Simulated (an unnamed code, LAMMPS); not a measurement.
**A ladder of settings on glassy 48SiO2-22Al2O3-15ZnO-15BaO (mol %) (126 atoms)**

Aim: see how far forces, energy, pressure and gap of glassy 48SiO2-22Al2O3-15ZnO-15BaO (mol %) (126 atoms) move when the settings change, and what each change costs. A setting counts as converged where the r.m.s. difference of forces stays under 1 % of the r.m.s. force.

Program: the unnamed code. Level of theory: Kohn-Sham DFT, PBE, PAW (set soft_2), plane waves. Results are calculated unless marked as measured.

### Step 1. Starting point

The cell holds 126 atoms: 19 Si, 18 Al, 6 Zn, 6 Ba and 77 O. Cell: a = 11.817 Å, b = 11.817 Å, c = 11.817 Å, α = 90.0°, β = 90.0°, γ = 90.0°. 126 atoms (19 Si, 18 Al, 6 Zn, 6 Ba, 77 O) placed at random at 3.28 g/cm³, melted at 4000 K for 10 ps at fixed volume with the Morse and Coulomb pair potential with partial charges (Pedone, Malavasi, Menziani, Cormack and Segre, J. Phys. Chem. B 110, 11780 (2006)). Quenched from 4000 K to 300 K at 10 K/ps and fixed volume, held 10 ps at zero pressure, then minimised at fixed cell.

What the set-up can't give: The quench rate of 10 K/ps is many orders above laboratory rates, so the cell is likely richer in defects and strain than a real sample. The network of bonds at the start is that of the classical potential that made the cell, and needn't be the one that DFT or experiment would give. Only the Γ point is sampled in the main run, in a cell whose shortest periodic width is 12 Å. The levels lack spin–orbit coupling, which is large for the heavy elements here.

### Step 2. How the cell was made

A classical potential makes the cell.

This step: classical MD, Morse and Coulomb pair potential with partial charges (Pedone, Malavasi, Menziani, Cormack and Segre, J. Phys. Chem. B 110, 11780 (2006)) (LAMMPS 22 Jul 2025 - Update 4).

File in.lmp:

```
# melt-quench of Si19Al18Zn6Ba6O77
units metal
atom_style charge
boundary p p p
region box block 0 12.0583 0 12.0583 0 12.0583
create_box 5 box
mass 1 28.0850   # Si
mass 2 26.9815   # Al
mass 3 65.3800   # Zn
mass 4 137.3270   # Ba
mass 5 15.9990   # O
create_atoms 1 random 19 242232 NULL overlap 1.5 maxtry 2000
create_atoms 2 random 18 242239 NULL overlap 1.5 maxtry 2000
create_atoms 3 random 6 242246 NULL overlap 1.5 maxtry 2000
create_atoms 4 random 6 242253 NULL overlap 1.5 maxtry 2000
create_atoms 5 random 77 242260 NULL overlap 1.5 maxtry 2000
pair_style hybrid/overlay pedone 5.5 coul/long 8.0
pair_coeff * * coul/long
pair_coeff 1 5 pedone 0.340554 2.006700 2.100000 1   # Si-O
pair_coeff 2 5 pedone 0.361581 1.900442 2.164818 0.9   # Al-O
pair_coeff 3 5 pedone 0.001221 3.150679 2.851850 1   # Zn-O
pair_coeff 4 5 pedone 0.065011 1.547596 3.393410 5   # Ba-O
pair_coeff 5 5 pedone 0.042395 1.379316 3.618701 22   # O-O
set type 1 charge 2.4
set type 2 charge 1.8
set type 3 charge 1.2
set type 4 charge 1.2
set type 5 charge -1.2
kspace_style pppm 1.0e-4
neigh_modify delay 0 every 1 check yes
thermo_style custom step time temp pe press density
thermo_modify norm yes
timestep 0.002
thermo 100
# [... 18 lines left out ...]
thermo 1666
fix md all npt temp 300 300 0.2 iso 0 0 2
run 5000 post no
unfix md
thermo 100
min_style cg
minimize 0 1e-3 2000 20000
write_dump all custom glass.dump id type xs ys zs modify sort id
```

On the command line:

```bash
$ lmp -in in.lmp -log none -nocite
```

Numbers of over 12 decimals in the logs are rounded to 6 here.

Output:

```text
LAMMPS (22 Jul 2025 - Update 4)
Created orthogonal box = (0 0 0) to (12.0583 12.0583 12.0583)
Created 19 atoms
Created 18 atoms
Created 6 atoms
Created 6 atoms
Created 77 atoms
PPPM initialization ...
  G vector (1/distance) = 0.37300415
  grid = 12 12 12
  estimated relative force accuracy = 8.5378139e-05
   Step          Time           Temp          PotEng         Press         Density
         0   0              0             -3.2899193      571347.68      3.283981
       100   0.2            0             -14.14236      -22565.865      3.283981
       113   0.226          0             -14.167727     -23253.817      3.283981
Minimization stats:
  Stopping criterion = energy tolerance
  Energy initial, next-to-last, final =
      -3.2899192702046   -14.166724428514  -14.1677271790046
  Force two-norm initial, final = 350.0841 1.9546399
  Iterations, force evaluations = 113 147
[... 12 lines left out ...]
[... 2 lines left out ...]
   Step          Time           Temp          PotEng         Press         Density
[... 12 lines left out ...]
   Step          Time           Temp          PotEng         Press         Density
[... 3 lines left out ...]
    194922   389.844        280.2747      -14.28136       1513.3348      3.4983176
    196000   392            288.94814     -14.272957     -4246.2172      3.4890474
   Step          Time           Temp          PotEng         Press         Density
    196000   392            288.94814     -14.272965     -4252.5253      3.4890474
    196015   392.03         288.94814     -14.316477     -1498.4313      3.4890474
Minimization stats:
  Stopping criterion = linesearch alpha is zero
  Energy initial, next-to-last, final =
     -14.2729653954909  -14.3164772549245  -14.3164772549245
  Force two-norm initial, final = 15.384695 0.53975765
  Iterations, force evaluations = 15 63
```

### Step 3. Plane-wave single point

This run is the reference for what follows, at a cutoff of 420 eV.

File input.yaml:

```yaml
crystal:
  lattice:
    - [11.81727, 0.0, 0.0]
    - [0.0, 11.81727, 0.0]
    - [0.0, 0.0, 11.81727]
  atoms:
    - { symbol: Si, position: [0.6372, 0.05138, 0.27323] }
    - { symbol: Si, position: [0.27301, 0.02626, 0.80447] }
    - { symbol: Si, position: [0.10972, 0.8947, 0.95399] }
    - { symbol: Si, position: [0.09271, 0.30507, 0.1461] }
    - { symbol: Si, position: [0.3008, 0.46149, 0.07735] }
    - { symbol: Si, position: [0.05794, 0.98655, 0.42921] }
    - { symbol: Si, position: [0.86223, 0.918, 0.8583] }
    - { symbol: Si, position: [0.31487, 0.56691, 0.46325] }
    - { symbol: Si, position: [0.39027, 0.16493, 0.52237] }
    - { symbol: Si, position: [0.53438, 0.79172, 0.09588] }
    - { symbol: Si, position: [0.15864, 0.46163, 0.76481] }
    - { symbol: Si, position: [0.99205, 0.98137, 0.18096] }
    - { symbol: Si, position: [0.44509, 0.2525, 0.95913] }
    - { symbol: Si, position: [0.38054, 0.01957, 0.30319] }
    - { symbol: Si, position: [0.78729, 0.48524, 0.79204] }
    - { symbol: Si, position: [0.37942, 0.69943, 0.67095] }
    - { symbol: Si, position: [0.99206, 0.23726, 0.3903] }
    - { symbol: Si, position: [0.92617, 0.62969, 0.11021] }
    - { symbol: Si, position: [0.51442, 0.92992, 0.87638] }
    - { symbol: Al, position: [0.80948, 0.13277, 0.69046] }
    - { symbol: Al, position: [0.5466, 0.52655, 0.57071] }
    - { symbol: Al, position: [0.79371, 0.85706, 0.10075] }
    - { symbol: Al, position: [0.67435, 0.25565, 0.87253] }
    - { symbol: Al, position: [0.74593, 0.19719, 0.4417] }
    - { symbol: Al, position: [0.79579, 0.46504, 0.50362] }
    - { symbol: Al, position: [0.61734, 0.28348, 0.62035] }
    - { symbol: Al, position: [0.95154, 0.34882, 0.6385] }
    - { symbol: Al, position: [0.43584, 0.77855, 0.36219] }
    - { symbol: Al, position: [0.68458, 0.70517, 0.47966] }
    - { symbol: Al, position: [0.82412, 0.1835, 0.19595] }
    - { symbol: Al, position: [0.01764, 0.46262, 0.96122] }
    - { symbol: Al, position: [0.3297, 0.28266, 0.72879] }
    [... 88 atom lines left out ...]
    - { symbol: O, position: [0.71514, 0.77305, 0.60458] }
    - { symbol: O, position: [0.72087, 0.32418, 0.51013] }
    - { symbol: O, position: [0.71391, 0.0836, 0.16685] }
    - { symbol: O, position: [0.68026, 0.55983, 0.51368] }
    - { symbol: O, position: [0.97202, 0.32715, 0.48961] }
    - { symbol: O, position: [0.32596, 0.26342, 0.58217] }
kpoints:
  mp_grid: { grid: [1, 1, 1] }
hamiltonian:
  xc: pbe
scf:
  occupations: { method: fermi_dirac, width: 0.025 }
output:
  forces: true
  stress: true
  populations: true
  dos:
    method: { smearing: { sigma: 0.15 } }
    de: 0.1
    projected: { site_lists: { Al: [Al], Ba: [Ba], O: [O], Si: [Si], Zn: [Zn] } }
  eigenvalues: true
  write_density: true
  write_potential: true
  volumetric_format: npy
```

On the command line:

```bash
$ dft run input.yaml --threads 8 --pin off --max-ram 15872MiB --backend cpu --events-out ev --progress --plain --runs-dir out
```

Output:

```text
Engine: dft, aarch64-unknown-linux-gnu
Pseudopotentials: kind: paw
Pseudopotential: Si, paw, valence charge 4, recommended cutoff 420 eV (normal), Si.paw
Pseudopotential: Al, paw, valence charge 3, recommended cutoff 420 eV (normal), Al.paw
Pseudopotential: Zn, paw, valence charge 12, recommended cutoff 420 eV (normal), Zn.paw
Pseudopotential: Ba, paw, valence charge 10, recommended cutoff 420 eV (normal), Ba.paw
Pseudopotential: O, paw, valence charge 6, recommended cutoff 420 eV (normal), O.paw
[... 5 lines on functional and potentials left out ...]
Crystal: 126 atoms, lattice volume = 1650.257 Å³
Basis set: ecut = 420 eV, 32231 PW (Γ), exchange–correlation on 160×160×160 points (8 copies of the dense FFT grid, shifted against one another)
Bands: 488, of which v1, the nominal top of the filled ones, is band 362 counted from 1 (361 counted from 0)
Symmetry: 1 space group operations
Space group: P1 (ITA 1), of the structure as read, at distance tolerance 1.2e-4 Å
k-points: 1
[... 11 lines on functional and potentials left out ...]
Initial density: superposition of atomic densities (neutral atoms: chi_scale 0, normalization atom), corrected by the library's trained network
Initial wavefunctions: pseudopotential atomic-orbital guess
Functional: x = pbe(κ = 0.804, μ = 0.219515), c = pbe(β = 0.066725)
SCF iter   1: F=—  HF=-121203.275289 eV  |F-HF|=—  |Δ(HF+E_count)|=         —  Δρ=2.00e-3  dr2=1.11e-1  ethr=1.77e-3  ⟨swp⟩=6.0  Hψ=2164  notcnv=0  defer=101
preconditioner: auto → Resta (q_TF=auto, 2.378 Å⁻¹)  ε∞=3.7  [insulator: Δε(μ)=3.477 eV  Ē_g=14.884 eV  σ=0.025 eV  W_gap=1.00  n_scr=388 (ndim 8)  ℏωp=24.4 eV  f_vac=0.091  D(μ)=0.00/eV (n_scr^D=0)  ε∞_Penn≈3.7]
SCF iter   2: F=—  HF=-121203.270022 eV  |F-HF|=—  |Δ(HF+E_count)|=   5.27e-3  Δρ=1.14e-3  dr2=3.15e-2  ethr=1.53e-5  ⟨swp⟩=2.0  Hψ=826  notcnv=0  defer=120
SCF iter   3: F=—  HF=-121203.271489 eV  |F-HF|=—  |Δ(HF+E_count)|=   1.47e-3  Δρ=6.06e-4  dr2=8.81e-3  ethr=4.36e-6  ⟨swp⟩=2.0  Hψ=694  notcnv=0  defer=120
SCF iter   4: F=—  HF=-121203.270480 eV  |F-HF|=—  |Δ(HF+E_count)|=   1.01e-3  Δρ=1.94e-4  dr2=8.25e-4  ethr=1.22e-6  ⟨swp⟩=2.0  Hψ=648  notcnv=0  defer=120
SCF iter   5: F=—  HF=-121203.270511 eV  |F-HF|=—  |Δ(HF+E_count)|=   3.04e-5  Δρ=1.28e-4  dr2=2.42e-4  ethr=1.14e-7  ⟨swp⟩=2.0  Hψ=688  notcnv=0  defer=120
SCF iter   6: F=—  HF=-121203.270501 eV  |F-HF|=—  |Δ(HF+E_count)|=   9.91e-6  Δρ=4.85e-5  dr2=3.85e-5  ethr=3.34e-8  ⟨swp⟩=2.0  Hψ=664  notcnv=0  defer=120
SCF iter   7: F=—  HF=-121203.269979 eV  |F-HF|=—  |Δ(HF+E_count)|=   5.22e-4  Δρ=1.86e-5  dr2=6.14e-6  ethr=5.32e-9  ⟨swp⟩=2.0  Hψ=843  notcnv=0  defer=120
SCF iter   8: F=—  HF=-121203.269981 eV  |F-HF|=—  |Δ(HF+E_count)|=   2.44e-6  Δρ=1.03e-5  dr2=1.63e-6  ethr=8.48e-10  ⟨swp⟩=2.0  Hψ=720  notcnv=0  defer=120
SCF iter   9: F=—  HF=-121203.269982 eV  |F-HF|=—  |Δ(HF+E_count)|=   5.70e-7  Δρ=2.92e-6  dr2=1.42e-7  ethr=2.25e-10  ⟨swp⟩=2.0  Hψ=663  notcnv=0  defer=120
SCF iter  10: F=-121203.269982 eV  HF=-121203.269982 eV  |F-HF|=1.18e-8  |Δ(HF+E_count)|=   7.89e-8  Δρ=1.87e-6  dr2=5.12e-8  ethr=1.38e-11  ⟨swp⟩=23.0  Hψ=5032  notcnv=0
SCF 1 converged in 10 iterations: F = -121203.269982 eV  dr2 = 5.12e-8
  greatest PAW one-centre occupation: 0.992 electrons in one spin orbital (limit 2), on the Zn atom at site 39 (counted from 0), in its partial waves of l = 2
SCF converged after 10 iterations
Free energy (F): -121203.269982 eV
Harris-Foulkes:  -121203.269982 eV  (|F-HF|=1.18e-8)
Internal energy: -121203.269982 eV  (E = F + TS)
E sigma→0 (E₀):  -121203.269982 eV
Fermi energy:    6.818657 eV
--- Per-component energies (eV) ---
  E_band       = -1765.770170
  E_kinetic    = 16893.774778
  E_local      = -52832.637871  (includes V_loc(G=0)·N_el)
  E_nonlocal   = 8417.767405
  E_hartree    = 20622.511585
  E_xc         = -9362.346336
  E_vxc        = -9896.763048  (∫ρ·V_xc dr)
  E_paw        = -72755.057643  (= ΣΔE_a)
  E_vpaw       = -5593.119551  (= ΣTr[D̂ρ^β])
  E_aug_tail   = 0.194301  (compensation charges beyond the density's cutoff)
  E_ewald      = -32187.476200
  E_smearing   = -0.000000  (= −TS)
  E_closure    = -0.000000  (closes the sum)
  Σ components = -121203.269982   (vs F -121203.269982, Δ=0.00e0)
--- Forces (eV/Å), atoms counted from 1 ---
  atom   1  Si     0.36975766     0.38395449     1.46383408
  atom   2  Si     0.06254312     0.06940910    -0.65189107
  atom   3  Si    -0.87359577     1.01764847    -0.14920022
  atom   4  Si     0.37351905     0.15090942    -0.26685293
  atom   5  Si     0.46675580    -1.36188928    -0.79083122
  atom   6  Si    -1.64126743     0.82898176    -1.11925387
  atom   7  Si     0.03689096     0.70144981     1.04447718
  atom   8  Si     1.24865326     1.29649131     2.12335042
  atom   9  Si     0.50997937    -0.74485093    -0.08124280
  atom  10  Si     0.99105181    -0.19396421    -0.41474823
  atom  11  Si    -0.23131245    -0.19198478     1.20177968
  atom  12  Si    -1.74156154     0.37314754     1.15271502
  atom  13  Si    -1.00556912     0.85195695    -0.83226592
  atom  14  Si     1.43831429     1.00483266     1.60519486
[...]
atom 125  O      0.06266884     0.91019551     0.60260838
  atom 126  O     -1.27923153     1.73649657    -0.02689990
  max |Σ_I F_I| component: 2.08e-4 eV/Å
--- Stress (GPa, compression-positive) ---
        7.724076       0.125570       0.098339
        0.125568       8.818829      -0.334093
        0.098345      -0.334100       7.182275
  P = ⅓ Tr σ = 7.9084 GPa (79.084 kbar)
--- Band table (eV) ---
  k-point 0: bands = ["-22.2208", "-21.6663", "-20.9864", "-20.8090", [... 472 levels ...], "14.4203", "14.4297", "14.4455", "14.4820", "14.4906", "14.5112", "14.5374", "14.5609", "14.5815", "14.5982", "14.6329", "14.6617"]
--- Löwdin populations: 126 sites ---
  site symbol       q [e]
     0     Si      2.2639
     1     Si      2.2950
     2     Si      2.2773
[...]
125      O      6.8369
  spilling = 0.011256 (of n_electrons = 724.000000)
```

Run time: 2 min. Hardware: 8 threads of Arm Neoverse N1, shared host; peak memory 2.5 GiB; 5.5 min of CPU time.

In the SCF lines HF is the Harris–Foulkes energy and dr2 the Hartree energy of the density residual, in eV; the loop may stop once dr2 is under the threshold and the program's other checks hold. Hψ counts applications of the Hamiltonian.

Read from the output:

```yaml
free_energy: -121203.2700 eV
free_energy_per_atom: -961.9307 eV/atom
scf_cycles: 10
pressure: 7.908 GPa
r_m_s_force_component: 0.8156 eV/Å
longest_force: 2.878 eV/Å
fermi_energy: 6.819 eV
spacing_of_highest_filled_and_lowest_empty_level: 3.415 eV
spilling_of_the_projection: 0.01126
```

The r.m.s. force component of 0.82 eV/Å and the pressure of 7.9 GPa set the scale for the differences below.

(Continued in part 2 of 3.)

[Logs are printed without paths, hosts, clocks, repeated set-up lines and the standing remarks that a program may print on its own settings, such as how far it seeks lower states.]

[Hosts, paths, dates, database ids (printed as entryN), source tags and the programs' standing remarks are cut or masked in the printed files.]
